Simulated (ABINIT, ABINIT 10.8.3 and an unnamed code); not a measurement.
## Do two plane-wave codes agree on CaAlSiH (P3m1)?

Wanted: a cross-check of GW on CaAlSiH (P3m1) between programs and kinds of potentials.

Method: PBEsol and many-body steps on it, plane waves, in ABINIT 10.8.3 and the unnamed code.

## 1. Set-up

Symmetry: P3m1, No. 156, trigonal system. Conventional cell: a = 4.143 Å, b = 4.143 Å, c = 4.698 Å, α = 90.00°, β = 90.00°, γ = 120.00°. Nearest to Ca lie 3 H at 2.42 Å and 3 Si at 3.14 Å. Nearest to Al lie 1 H at 1.75 Å and 3 Si at 2.45 Å. Nearest to Si lie 3 Al at 2.45 Å and 3 Ca at 3.14 Å. Nearest to H lie 1 Al at 1.75 Å and 3 Ca at 2.42 Å. Farther neighbours are not listed.

The cell and positions are those that the Materials Project relaxed with its own functionals (PBE, PBE+U or r2SCAN), kept fixed.

## 2. Empty states on the mesh, 3×3×4 mesh, 130 bands

This step: ABINIT 10.8.3; DFT, PBEsol, plane waves, norm-conserving pseudopotentials.

The sums over transitions need many empty states on a uniform mesh; this step solves for them.

Contents of run.abi:

```
acell 3*1.0 Angstrom
rprim 
  4.143280229474 0.000000000031 0.000000000000
  -2.071640114764 3.588185933707 0.000000000000
  0.000000000000 0.000000000000 4.698226000000
ntypat 4
znucl 20 13 14 1
natom 4
typat 1 2 3 4
xred 
  0.000000000000 0.000000000000 0.999921000000
  0.666666666667 0.333333333333 0.457112000000
  0.333333333333 0.666666666667 0.565892000000
  0.666666666667 0.333333333333 0.083775000000
pp_dirpath "pseudos"
pseudos "Ca.upf, Al.upf, Si.upf, H.upf"
ecut 32
ngkpt 3 3 4
nshiftk 1
shiftk 0 0 0
kptopt 1
chksymbreak 0
irdden 1
istwfk *1
nband 130
prtvol 0
optdriver 6
gwr_task "HDIAGO"
paral_kgb 0
occopt 1
indata_prefix "in"
outdata_prefix "out"
tmpdata_prefix "tmp"
```

Command:

```
OMP_NUM_THREADS=1 mpirun -n 4 abinit run.abi > log
```

What it wrote:

```text
.Version 10.8.3 of ABINIT. v10.8.2 released Aug 2026.

 Symmetries : space group P3 m 1 (#156); Bravais hP (primitive hexag.)
[... echo of the input left out ...]
== DATASET  1 ==================================================================
-   mpi_nproc: 4, omp_nthreads: 1 (-1 if OMP is not activated)

--- !DatasetInfo
iteration_state: {dtset: 1, }
dimensions: {natom: 4, nkpt: 10, mband: 130, nsppol: 1, nspinor: 1, nspden: 1, mpw: 4092, }
cutoff_energies: {ecut:  32.0, pawecutdg:  -1.0, }
[...]
Indirect band gap semiconductor
 Fundamental gap:     0.573 (eV)
   VBM:     5.611 (eV) at k: [ 0.0000E+00,  0.0000E+00,  5.0000E-01]
   CBM:     6.183 (eV) at k: [-3.3333E-01,  0.0000E+00,  2.5000E-01]
 Direct gap:         1.365 (eV) at k: [ 0.0000E+00,  0.0000E+00,  5.0000E-01]

== END DATASET(S) ==============================================================
================================================================================

 -outvars: echo values of variables after computation  --------
           etotal      0.0000000000E+00
            nband         130
             nkpt          10
          spgroup         156
 [... the other variables as echoed above ...]

 Calculation completed.
```

Wall time 2.5 min (4 MPI ranks of Intel Xeon Platinum 8259CL at 2.50GHz (Skylake/Cascade Lake), shared host); peak memory 3.8 GiB; 10 min of CPU time.

This step gave:

```
gap                                                           : 0.5729 eV
k of the valence top                                          : 0, 0, 0.5
k of the conduction bottom                                    : -0.3333, 0, 0.25
least direct gap                                              : 1.365 eV
k points computed                                             : 10
lowest point of the top converged band, above the valence top : 67.2175 eV
```

On this mesh the gap is 0.573 eV.

The density comes from a self-consistent run that is not shown.

## 3. Screening, 3×3×4 mesh, 55 bands, screening to 114.3 eV

The RPA dielectric matrix is built and inverted for each q.

This step: RPA screening on PBEsol, plane waves, norm-conserving pseudopotentials.

Edit run.abi of step 2 so:

```diff
@@ -22,10 +22,11 @@
 chksymbreak 0
-irdden 1
 istwfk *1
-nband 130
-prtvol 0
-optdriver 6
-gwr_task "HDIAGO"
-paral_kgb 0
 occopt 1
+irdwfk 1
+optdriver 3
+nband 55
+ecuteps 4.2
+inclvkb 2
+awtr 1
+symchi 1
 indata_prefix "in"
```

What it wrote:

```text
.Version 10.8.3 of ABINIT. v10.8.2 released Aug 2026.

 Symmetries : space group P3 m 1 (#156); Bravais hP (primitive hexag.)
[... echo of the input left out ...]
== DATASET  1 ==================================================================
-   mpi_nproc: 4, omp_nthreads: 1 (-1 if OMP is not activated)

--- !DatasetInfo
iteration_state: {dtset: 1, }
dimensions: {natom: 4, nkpt: 10, mband: 55, nsppol: 1, nspinor: 1, nspden: 1, mpw: 4092, }
cutoff_energies: {ecut:  32.0, pawecutdg:  -1.0, }
electrons: {nelect:   1.80000000E+01, charge:   0.00000000E+00, occopt:   1.00000000E+00, tsmear:   1.00000000E-02, }

 SCREENING: Calculation of the susceptibility and dielectric matrices

 Based on a program developped by R.W. Godby, V. Olevano, G. Onida, and L. Reining.
 Incorporated in ABINIT by V. Olevano, G.-M. Rignanese, and M. Torrent.
.Using double precision arithmetic ; gwpc =  8

[... cell and pseudopotentials left out ...]
--------------------------------------------------------------------------------

 ==== K-mesh for the wavefunctions ====
 Number of points in the irreducible wedge :    10
[... list of points left out ...]
 Together with  6 symmetry operations and time-reversal symmetry
 yields    36 points in the full Brillouin Zone.

 ==== Q-mesh for the screening function ====
 Number of points in the irreducible wedge :    10
[... list of points left out ...]
 Together with  6 symmetry operations and time-reversal symmetry
 yields    36 points in the full Brillouin Zone.

 setmesh: FFT mesh size selected  =    24x   24x   32
          total number of points  =        18432

 vcoul_init : cutoff-mode = AUXILIARY_FUNCTION
 q-points for optical limit:   1
     1)      0.000010    0.000020    0.000030

- screening: taking advantage of time-reversal symmetry
- Maximum band index for partially occupied states nbvw = 9
- Remaining bands to be divided among processors   nbcw = 46
- Number of bands treated by each node ~11

 Number of electrons calculated from density =   18.0000; Expected =   18.0000
 average of density, n =  0.038188
 r_s =    1.8422
 omega_plasma =   18.8502 [eV]

 calculating chi0 at frequencies [eV] :
  1    0.000000E+00    0.000000E+00
  2    0.000000E+00    1.885024E+01

--------------------------------------------------------------------------------
  q-point number  1        q = ( 0.000000, 0.000000, 0.000000) [r.l.u.]
--------------------------------------------------------------------------------
[... chi0 elements left out ...]
 For q-point:  0.000010 0.000020 0.000030
  dielectric constant =  21.4103
  dielectric constant without local fields =  24.2275

  Average fulfillment of the sum rule on Im[epsilon] for q-point    1 :     61.18  [%]
[... wings left out ...]
  q-point number  2        q = ( 0.333333, 0.000000, 0.000000) [r.l.u.]
--------------------------------------------------------------------------------
[... chi0 elements left out ...]
  Average fulfillment of the sum rule on Im[epsilon] for q-point    2 :     70.40  [%]

 [... 8 further q-points ...]
```

It took 17 s on 4 MPI ranks; peak memory 0.6 GiB.

Numbers from this step:

```yaml
eps_infinity_with_local_fields_on_this_mesh_along_the_program_s_q_direction: 21.41
the_same_without_local_fields: 24.23
plasma_frequency: 18.85 eV
plane_waves_in_the_screening_matrix: 213
```

Local fields lower ε∞ by 12 %. On a Γ-centred mesh this coarse the value itself is usually too large, while a short band sum pulls it down.

## 4. ABINIT, norm-conserving, Godby-Needs plasmon pole

The self-energy is evaluated for the states that the input lists, and the levels follow from it, in one-shot runs by the linearised quasiparticle equation.

This step: G0W0 on PBEsol, plane waves, norm-conserving pseudopotentials.

Edit run.abi of step 3 so:

```diff
@@ -25,8 +25,19 @@
 irdwfk 1
-optdriver 3
+optdriver 4
 nband 55
+gwcalctyp 0
+ecutsigx 32
+symsigma 1
+nkptgw 3
+kptgw 
+  0.0000000000 0.0000000000 0.5000000000
+  -0.3333333333 0.0000000000 0.2500000000
+  0.0000000000 0.0000000000 0.0000000000
+bdgw 
+  7 11
+  8 11
+  8 12
 ecuteps 4.2
-inclvkb 2
-awtr 1
-symchi 1
+irdscr 1
+ppmodel 1
 indata_prefix "in"
```

What it wrote:

```text
.Version 10.8.3 of ABINIT. v10.8.2 released Aug 2026.

 Symmetries : space group P3 m 1 (#156); Bravais hP (primitive hexag.)
[... echo of the input left out ...]
== DATASET  1 ==================================================================
-   mpi_nproc: 4, omp_nthreads: 1 (-1 if OMP is not activated)

--- !DatasetInfo
iteration_state: {dtset: 1, }
dimensions: {natom: 4, nkpt: 10, mband: 55, nsppol: 1, nspinor: 1, nspden: 1, mpw: 4092, }
cutoff_energies: {ecut:  32.0, pawecutdg:  -1.0, }
electrons: {nelect:   1.80000000E+01, charge:   0.00000000E+00, occopt:   1.00000000E+00, tsmear:   1.00000000E-02, }

 SIGMA: Calculation of the GW corrections

 Based on a program developped by R.W. Godby, V. Olevano, G. Onida, and L. Reining.
 Incorporated in ABINIT by V. Olevano, G.-M. Rignanese, and M. Torrent.
.Using double precision arithmetic ; gwpc =  8

[... cell and pseudopotentials left out ...]
--------------------------------------------------------------------------------

 ==== K-mesh for the wavefunctions ====
 Number of points in the irreducible wedge :    10
[... list of points left out ...]
 Together with  6 symmetry operations and time-reversal symmetry
 yields    36 points in the full Brillouin Zone.

 ==== Q-mesh for screening function ====
 Number of points in the irreducible wedge :    10
[... list of points left out ...]
 Together with  6 symmetry operations and time-reversal symmetry
 yields    36 points in the full Brillouin Zone.

 vcoul_init : cutoff-mode = AUXILIARY_FUNCTION
 q-points for optical limit:   1
     1)      0.000010    0.000020    0.000030
 setmesh: FFT mesh size selected  =    36x   36x   45
          total number of points  =        58320

 Number of electrons calculated from density =   18.0000; Expected =   18.0000
 average of density, n =  0.038188
 r_s =    1.8422
 omega_plasma =   18.8502 [eV]

 === KS Band Gaps ===
  >>>> For spin  1
   Minimum direct gap =   1.3645 [eV], located at k-point      :   0.0000  0.0000  0.5000
   Fundamental gap    =   0.5729 [eV], Top of valence bands at :   0.0000  0.0000  0.5000
                                       Bottom of conduction at :  -0.3333  0.0000  0.2500
 SIGMA fundamental parameters:
 PLASMON POLE MODEL  1
 number of plane-waves for SigmaX                 4055
 number of plane-waves for SigmaC and W            213
 number of plane-waves for wavefunctions          4055
 number of bands                                    55
 number of independent spin polarizations            1
 number of spinorial components                      1
 number of k-points in IBZ                          10
 number of q-points in IBZ                          10
 number of symmetry operations                       6
 number of k-points in BZ                           36
 number of q-points in BZ                           36
 number of frequencies for dSigma/dE                 9
 frequency step for dSigma/dE [eV]                0.25
 number of omega for Sigma on real axis              0
 max omega for Sigma on real axis  [eV]           0.00
 zcut for avoiding poles [eV]                     0.10

 EPSILON^-1 parameters (SCR file):
 dimension of the eps^-1 matrix on file            213
 dimension of the eps^-1 matrix used               213
 number of plane-waves for wavefunctions          4055
 number of bands                                    55
 number of q-points in IBZ                          10
 number of frequencies                               2
 number of real frequencies                          1
 number of imag frequencies                          1

 matrix elements of self-energy operator (all in [eV])

 Perturbative Calculation

--- !SelfEnergy_ee
iteration_state: {dtset: 1, }
kpoint     : [   0.000,    0.000,    0.500, ]
spin       : 1
KS_gap     :    1.365
QP_gap     :    2.291
Delta_QP_KS:    0.926
data: !SigmaeeData |
     Band     E0 <VxcDFT>   SigX SigC(E0)      Z dSigC/dE  Sig(E)    E-E0       E
        7   5.143 -10.508 -12.057   1.325   0.759  -0.318 -10.678  -0.170   4.974
        8   5.143 -10.508 -12.057   1.325   0.759  -0.318 -10.678  -0.170   4.974
        9   5.611 -10.596 -11.761   1.056   0.765  -0.306 -10.679  -0.083   5.528
       10   6.975 -10.838  -6.035  -3.712   0.772  -0.295  -9.995   0.843   7.818
       11   6.975 -10.838  -6.035  -3.712   0.772  -0.295  -9.995   0.843   7.818

--- !SelfEnergy_ee
iteration_state: {dtset: 1, }
kpoint     : [  -0.333,    0.000,    0.250, ]
spin       : 1
KS_gap     :    1.658
QP_gap     :    2.253
Delta_QP_KS:    0.595
data: !SigmaeeData |
     Band     E0 <VxcDFT>   SigX SigC(E0)      Z dSigC/dE  Sig(E)    E-E0       E
        8   3.857 -10.184 -12.132   1.705   0.754  -0.326 -10.367  -0.183   3.673
[...]
--- !SelfEnergy_ee
iteration_state: {dtset: 1, }
kpoint     : [   0.000,    0.000,    0.000, ]
spin       : 1
KS_gap     :    2.393
QP_gap     :    2.993
Delta_QP_KS:    0.600
data: !SigmaeeData |
     Band     E0 <VxcDFT>   SigX SigC(E0)      Z dSigC/dE  Sig(E)    E-E0       E
[...]
10   7.073  -9.680  -5.261  -3.759   0.769  -0.300  -9.172   0.507   7.580
       11   8.143  -9.888  -5.296  -3.876   0.771  -0.297  -9.336   0.552   8.695
       12   8.143  -9.888  -5.296  -3.876   0.771  -0.297  -9.336   0.552   8.695

== END DATASET(S) ==============================================================
================================================================================

 -outvars: echo values of variables after computation  --------
           etotal      0.0000000000E+00
            nband          55
             nkpt          10
          spgroup         156
 [... the other variables as echoed above ...]

 Calculation completed.
```

Wall time 12 s (4 MPI ranks); peak memory 0.63 GiB.

This step gave:

```yaml
g0w0_gap_on_the_points_computed: 1.195 eV
starting_gap_on_the_mesh: 0.5729 eV
k_of_the_valence_top: 0, 0, 0.5
k_of_the_conduction_bottom: -0.3333, 0, 0.25
z_at_the_valence_top: 0.765
z_at_the_conduction_bottom: 0.775
least_direct_g0w0_gap_on_the_computed_points: 2.253 eV
```

The gap on the mesh goes from 0.57 eV to 1.20 eV, a correction of +0.62 eV.

## 5. Screening, 3×3×4 mesh, 55 bands, screening to 114.3 eV

This step: RPA screening on PBEsol, plane waves, norm-conserving pseudopotentials.

Edit run.abi of step 4 so:

```diff
@@ -25,19 +25,14 @@
 irdwfk 1
-optdriver 4
+optdriver 3
 nband 55
-gwcalctyp 0
-ecutsigx 32
-symsigma 1
-nkptgw 3
-kptgw 
-  0.0000000000 0.0000000000 0.5000000000
-  -0.3333333333 0.0000000000 0.2500000000
-  0.0000000000 0.0000000000 0.0000000000
-bdgw 
-  7 11
-  8 11
-  8 12
 ecuteps 4.2
-irdscr 1
-ppmodel 1
+inclvkb 2
+awtr 1
+symchi 1
+gwcalctyp 2
+nfreqre 16
+freqremax 40 eV
+nfreqim 8
+spmeth 1
+nomegasf 120
 indata_prefix "in"
```

What it wrote:

```text
.Version 10.8.3 of ABINIT. v10.8.2 released Aug 2026.

 Symmetries : space group P3 m 1 (#156); Bravais hP (primitive hexag.)
[... echo of the input left out ...]
== DATASET  1 ==================================================================
-   mpi_nproc: 4, omp_nthreads: 1 (-1 if OMP is not activated)

--- !DatasetInfo
iteration_state: {dtset: 1, }
dimensions: {natom: 4, nkpt: 10, mband: 55, nsppol: 1, nspinor: 1, nspden: 1, mpw: 4092, }
cutoff_energies: {ecut:  32.0, pawecutdg:  -1.0, }
electrons: {nelect:   1.80000000E+01, charge:   0.00000000E+00, occopt:   1.00000000E+00, tsmear:   1.00000000E-02, }

 SCREENING: Calculation of the susceptibility and dielectric matrices

 Based on a program developped by R.W. Godby, V. Olevano, G. Onida, and L. Reining.
 Incorporated in ABINIT by V. Olevano, G.-M. Rignanese, and M. Torrent.
.Using double precision arithmetic ; gwpc =  8

[... cell and pseudopotentials left out ...]
--------------------------------------------------------------------------------

 ==== K-mesh for the wavefunctions ====
 Number of points in the irreducible wedge :    10
[... list of points left out ...]
 Together with  6 symmetry operations and time-reversal symmetry
 yields    36 points in the full Brillouin Zone.

 ==== Q-mesh for the screening function ====
 Number of points in the irreducible wedge :    10
[... list of points left out ...]
 Together with  6 symmetry operations and time-reversal symmetry
 yields    36 points in the full Brillouin Zone.

 setmesh: FFT mesh size selected  =    24x   24x   32
          total number of points  =        18432

 vcoul_init : cutoff-mode = AUXILIARY_FUNCTION
 q-points for optical limit:   1
     1)      0.000010    0.000020    0.000030

- screening: taking advantage of time-reversal symmetry
- Maximum band index for partially occupied states nbvw = 9
- Remaining bands to be divided among processors   nbcw = 46
- Number of bands treated by each node ~11

 Number of electrons calculated from density =   18.0000; Expected =   18.0000
 average of density, n =  0.038188
 r_s =    1.8422
 omega_plasma =   18.8502 [eV]

 calculating chi0 at frequencies [eV] :
  1    0.000000E+00    0.000000E+00
  2    2.666667E+00    0.000000E+00
  3    5.333333E+00    0.000000E+00
[...]
23    0.000000E+00    4.800829E+01
 24    0.000000E+00    6.759620E+01

--------------------------------------------------------------------------------
  q-point number  1        q = ( 0.000000, 0.000000, 0.000000) [r.l.u.]
--------------------------------------------------------------------------------
[... chi0 elements left out ...]
  [... further frequencies ...]

 No. of calculated frequencies >  15, stop printing
 For q-point:  0.000010 0.000020 0.000030
  dielectric constant =  21.9820
  dielectric constant without local fields =  24.9142

  Average fulfillment of the sum rule on Im[epsilon] for q-point    1 :     61.18  [%]
[... wings left out ...]
  q-point number  2        q = ( 0.333333, 0.000000, 0.000000) [r.l.u.]
--------------------------------------------------------------------------------
[... chi0 elements left out ...]
  [... further frequencies ...]

 No. of calculated frequencies >  15, stop printing
  Average fulfillment of the sum rule on Im[epsilon] for q-point    2 :     70.40  [%]

 [... 8 further q-points ...]
```

It took 28 s on 4 MPI ranks; peak memory 0.89 GiB.

This step gave:

| Item | Value |
| --- | --- |
| ε∞ with local fields, on this mesh, along the program's q direction | 21.98 |
| the same without local fields | 24.91 |
| plasma frequency | 18.85 eV |
| plane waves in the screening matrix | 213 |

(Continued in part 2 of 3.)

[Paths, hosts, dates, memory and timing lines, banners, echoed tables and standing remarks are left out of the program output.]

[Logs are printed without paths, hosts, clocks, repeated set-up lines and the standing remarks that a program may print on its own settings, such as how far it seeks lower states.]

[Runs of the session that timed out or met a known fault of the program may be left out.]

[Hosts, paths, dates, database ids (printed as entryN), source tags and the programs' standing remarks are cut or masked in the printed files.]

[G0W0 gaps are taken among the corrected bands and points alone; a level outside them can change the order at an edge.]

[Where the unnamed code stands beside ABINIT at settings called matched, ABINIT's density can come from a denser mesh and the files from another edition; pairs whose starting gaps differed by over 0.03 eV were left out, so agreement reads better than it is.]
